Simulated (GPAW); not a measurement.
## Energy-loss spectra of Li at finite momentum

What would EELS show for Li at finite q?

Program: GPAW 26.7.0. Level of theory: DFT, PBE, plane-wave PAW (GPAW data sets), scalar-relativistic, RPA, finite momentum transfer. Results are calculated unless marked as measured.

## (1) Set-up

Symmetry: Im-3m, No. 229, cubic system. The conventional cell has a = 3.509 Å, b = 3.509 Å, c = 3.509 Å, α = 90.00°, β = 90.00°, γ = 90.00°. Li has 8 Li at 3.04 Å nearest.

As a file:

```cif
data_structure
_symmetry_space_group_name_H-M 'P 1'
_symmetry_Int_Tables_number 1
_cell_length_a 3.0391
_cell_length_b 3.0391
_cell_length_c 3.0391
_cell_angle_alpha 109.471
_cell_angle_beta 109.471
_cell_angle_gamma 109.471
_cell_volume 21.61
loop_
_atom_site_label
_atom_site_type_symbol
_atom_site_fract_x
_atom_site_fract_y
_atom_site_fract_z
_atom_site_occupancy
Li1 Li 0.00000 0.00000 0.00000 1
```

## (2) Bands for the response

The response needs many more empty bands than the density does.

This step: DFT, PBE, plane-wave PAW (GPAW data sets), scalar-relativistic, bands at fixed density (GPAW 26.7.0).

The input, nscf.py:

```python
from ase.dft.bandgap import bandgap
from gpaw import GPAW, FermiDirac

calc = GPAW('gs.gpw').fixed_density(kpts={'size': (16, 16, 16), 'gamma': True}, nbands=21, convergence={'bands': 15},
                                    occupations=FermiDirac(0.05), txt='nscf.txt')
print('gap (eV)', bandgap(calc, output=None)[0])
print('direct gap (eV)', bandgap(calc, direct=True, output=None)[0])
print('top band over the Fermi level (eV)', min(calc.get_eigenvalues(kpt=k)[14] for k in range(len(calc.get_ibz_k_points()))) - calc.get_fermi_level())
calc.write('full.gpw', mode='all')
```

Command:

```sh
> OMP_NUM_THREADS=1 python nscf.py
```

Numbers of over 12 decimals in the logs are rounded to 6 here.

Log:

```text
Diagonalizing LCAO Hamiltonian
Converting LCAO to pw mode
convergence criteria:
- Maximum integral of absolute [eigenst]ate change: 4e-08 eV^2 / valence electron
maximum number of iterations: 150

SCF iterations
|iter     |      energy | eigst |  dens |
|iter:   1||             | +4.21 |       |
|iter:   2||             | +2.34 |       |
|iter:   3||             | -0.55 |       |
[...]
|iter:   7||             | -6.39 |       |
|iter:   8||             | -7.24 |       |
|iter:   9||             | -7.82c|       |
SCF steps: 9
  __  _  _
 | _ |_)|_||  |
 |__||  | ||/\| - 26.7.0

Versions:
  Python: 3.12.14
  ASE:    3.29.0
  Numpy:  2.5.5
  Scipy:  1.18.1
  Libxc:  7.0.0

Input parameters:
  mode=PW(ecut=450.000000),
  convergence={'bands': 15},
  gpts=array([15, 15, 15]),
  kpts=MonkhorstPack(size=(16, 16, 16), gamma=True),
  maxiter=150,
  nbands=21,
  occupations=Occupations(name='fermi-dirac', width=0.05, fixmagmom=False),
  parallel={},
  xc=XC(name='PBE')

--- standard output ---
gap (eV) 0.0
direct gap (eV) 0.0
top band over the Fermi level (eV) 29.045333
```

Elapsed: 14 s, on 1 thread of Intel Xeon Platinum 8488C (Sapphire Rapids), shared host; peak memory 0.15 GiB.

## (3) Loss at finite momentum

At finite momentum transfer the loss function −Im 1/ε shows plasmons and single-particle transitions.

This step: DFT, PBE, plane-wave PAW (GPAW data sets), scalar-relativistic, RPA, finite momentum transfer (GPAW 26.7.0).

The input, eels.py:

```python
import numpy as np
from gpaw.response.df import DielectricFunction

df = DielectricFunction('full.gpw', frequencies={'type': 'nonlinear', 'domega0': 0.03, 'omega2': 8},
                        ecut=50,
                        eta=0.1,
                        nbands=15,
                        txt='df.txt')
for i, q_c in enumerate([[0.0625000000, 0.0000000000, 0.0000000000], [0.1250000000, 0.0000000000, 0.0000000000], [0.1875000000, 0.0000000000, 0.0000000000], [0.3750000000, 0.0000000000, 0.0000000000], [0.5000000000, 0.0000000000, 0.0000000000]]):
    df.get_eels_spectrum(xc='RPA', q_c=np.array(q_c), filename=f'eels_{i}.csv')
```

Command:

```sh
> OMP_NUM_THREADS=1 python eels.py
```

Log:

```text
Using integrator: PointIntegrator
NonLinearFrequencyDescriptor(from 0.000 to 52.646 eV, 472 points)
Nonperiodic BCs:  [False False False]
Using integrator: PointIntegrator
NonLinearFrequencyDescriptor(from 0.000 to 52.646 eV, 472 points)
Nonperiodic BCs:  [False False False]
Using integrator: PointIntegrator

Calculating chi0 body with:
    Ground state adapter containing:
    Number of spins: 1
    Number of kpoints: 4096
    Number of irreducible kpoints: 145
    Number of completely occupied states: 0
    Number of partially occupied states: 1

    Linear response parametrization:
    q_c: [0.0625, 0.0, 0.0]
    Number of frequency points: 472
    Planewave cutoff: 50.0
    Number of bands: 15
    Number of planewaves: 17
    Broadening (eta): 0.1

Integrating chi0 body.

Symmetries of q_c:
    Direct symmetries (Uq -> q): 4
    Indirect symmetries (TUq -> q): 0
In total 4 allowed symmetries.

1160 groups of equivalent kpoints. 71.6796875% reduction.

Integral kind: spectral function
```

It took 21 s on 1 thread; peak memory 0.14 GiB.

This step gave:

```
centre of weight of the strongest loss peak in the window : 7.230 eV
```

The loss function −Im 1/ε(q,E) has structure finer than the step of the table below, so its rows give means over 1 eV, whole bins alone (the curve runs from 0 to 28.9 eV). Peaks (eV: height): q = 0.16 Å⁻¹ 6.9: 3.60, 7.6: 2.85; q = 0.32 Å⁻¹ 6.9: 3.06, 7.4: 3.02; q = 0.47 Å⁻¹ 7.6: 3.64; q = 0.95 Å⁻¹ 4.7: 0.802, 10.1: 2.91; q = 1.27 Å⁻¹ 5.1: 0.779, 12.3: 1.09, 13.5: 1.34.

The momentum lies along (0.00, 0.71, 0.71); shown as far as the bands summed reach, 29 eV; sum at mesh points, not converged in k. The loss function −Im 1/ε(q,E) by energy loss; means over each step:

```csv
energy loss (eV),q = 0.16 Å⁻¹,q = 0.32 Å⁻¹,q = 0.47 Å⁻¹,q = 0.95 Å⁻¹,q = 1.27 Å⁻¹
1,0.00648,0.0221,0.0393,0.0648,0.0637
2,0.0139,0.0183,0.0515,0.113,0.117
3,0.120,0.208,0.182,0.147,0.147
4,0.314,0.202,0.302,0.240,0.205
5,0.673,0.394,0.222,0.589,0.499
6,1.60,1.39,0.826,0.419,0.334
7,2.70,2.79,2.38,0.504,0.362
8,2.24,2.32,2.75,0.733,0.443
9,1.26,1.30,1.41,1.15,0.541
10,0.756,0.743,0.835,2.15,0.635
11,0.486,0.513,0.522,1.30,0.745
12,0.352,0.379,0.378,0.613,0.934
13,0.287,0.292,0.291,0.418,1.16
14,0.204,0.211,0.237,0.323,0.812
15,0.137,0.144,0.151,0.175,0.236
16,0.0867,0.0916,0.0987,0.0662,0.179
17,0.0612,0.0565,0.0525,0.0733,0.184
18,0.0354,0.0396,0.0449,0.0596,0.139
19,0.0413,0.0426,0.0418,0.0604,0.0936
20,0.0240,0.0261,0.0333,0.0479,0.0702
21,0.0201,0.0217,0.0233,0.0425,0.0559
22,0.0158,0.0148,0.0171,0.0358,0.0478
23,0.0115,0.0140,0.0148,0.0301,0.0387
24,0.0101,0.0118,0.0155,0.0268,0.0360
25,0.0113,0.0117,0.0138,0.0280,0.0346
26,0.00899,0.00934,0.0112,0.0245,0.0291
27,0.00790,0.00892,0.0102,0.0177,0.0277
28,0.00701,0.00836,0.0102,0.0170,0.0259
```

## (4) Loss with ALDA

The adiabatic LDA kernel adds short-range exchange and correlation to the response; in crystals it binds no excitons.

This step: DFT, PBE, plane-wave PAW (GPAW data sets), scalar-relativistic, linear-response TDDFT with the ALDA kernel, finite momentum transfer (GPAW 26.7.0).

The input, eels.py:

```python
import numpy as np
from gpaw.response.df import DielectricFunction

df = DielectricFunction('full.gpw', frequencies={'type': 'nonlinear', 'domega0': 0.03, 'omega2': 8},
                        ecut=50,
                        eta=0.1,
                        nbands=15,
                        txt='df.txt')
for i, q_c in enumerate([[0.2500000000, 0.0000000000, 0.0000000000], [0.5000000000, 0.0000000000, 0.0000000000]]):
    df.get_eels_spectrum(xc='ALDA', q_c=np.array(q_c), filename=f'eels_{i}.csv')
```

Command:

```sh
> OMP_NUM_THREADS=1 python eels.py
```

Log:

```text
Using integrator: PointIntegrator
NonLinearFrequencyDescriptor(from 0.000 to 52.646 eV, 472 points)
Nonperiodic BCs:  [False False False]
Using integrator: PointIntegrator
NonLinearFrequencyDescriptor(from 0.000 to 52.646 eV, 472 points)
Nonperiodic BCs:  [False False False]
Using integrator: PointIntegrator

Calculating chi0 body with:
    Ground state adapter containing:
    Number of spins: 1
    Number of kpoints: 4096
    Number of irreducible kpoints: 145
    Number of completely occupied states: 0
    Number of partially occupied states: 1

    Linear response parametrization:
    q_c: [0.25, 0.0, 0.0]
    Number of frequency points: 472
    Planewave cutoff: 50.0
    Number of bands: 15
    Number of planewaves: 15
    Broadening (eta): 0.1

Integrating chi0 body.

Symmetries of q_c:
    Direct symmetries (Uq -> q): 4
    Indirect symmetries (TUq -> q): 0
In total 4 allowed symmetries.

1160 groups of equivalent kpoints. 71.6796875% reduction.

Integral kind: spectral function
```

Elapsed: 8.3 s, on 1 thread; peak memory 0.15 GiB.

Read-outs, printed or worked out from the files:

```
centre of weight of the strongest loss peak in the window : 7.976 eV
```

The loss function −Im 1/ε(q,E) has structure finer than the step of the table below, so its rows give means over 1 eV, whole bins alone (the curve runs from 0 to 28.9 eV). Peaks (eV: height): q = 0.63 Å⁻¹ 8.0: 3.92; q = 1.27 Å⁻¹ 4.9: 0.998, 8.0: 0.702, 11.0: 1.01, 11.6: 1.11, 12.2: 1.23, 12.7: 1.14.

The momentum lies along (0.00, 0.71, 0.71); shown as far as the bands summed reach, 29 eV; sum at mesh points, not converged in k. Table of loss function −Im 1/ε(q,E) by energy loss; means over each step:

```csv
energy loss (eV),q = 0.63 Å⁻¹,q = 1.27 Å⁻¹
1,0.0606,0.106
2,0.103,0.187
3,0.184,0.235
4,0.443,0.365
5,0.388,0.714
6,0.561,0.409
7,1.42,0.507
8,3.29,0.617
9,1.76,0.733
10,0.845,0.842
11,0.479,0.920
12,0.385,1.05
13,0.299,0.963
14,0.200,0.381
15,0.127,0.167
16,0.0778,0.152
17,0.0496,0.161
18,0.0467,0.122
19,0.0393,0.0844
20,0.0365,0.0635
21,0.0244,0.0508
22,0.0208,0.0442
23,0.0183,0.0360
24,0.0199,0.0340
25,0.0172,0.0326
26,0.0131,0.0280
27,0.0118,0.0246
28,0.0108,0.0243
```

## (5) Outcome

| Item | Value |
| --- | --- |
| centre of weight of the strongest loss peak in the window (loss at finite momentum, q = 0.16 per Å) | 7.23 eV |
| centre of weight of the strongest loss peak in the window (loss with ALDA, q = 0.63 per Å) | 7.98 eV |

What this shows: At q = 0.16 Å⁻¹ the loss function has distinct maxima near 5.9 eV, 6.4 eV, 6.9 eV and 7.6 eV. Heights and fine structure depend on the k-mesh and the broadening typed. The window ends at 29 eV, and stronger loss can lie above it. 

[Machine, clock and banner lines and Python warnings are left out of the logs.]

[Logs are printed without paths, hosts, clocks, repeated set-up lines and the standing remarks that a program may print on its own settings, such as how far it seeks lower states.]

[Hosts, paths, dates, database ids (printed as entryN), source tags and the programs' standing remarks are cut or masked in the printed files.]
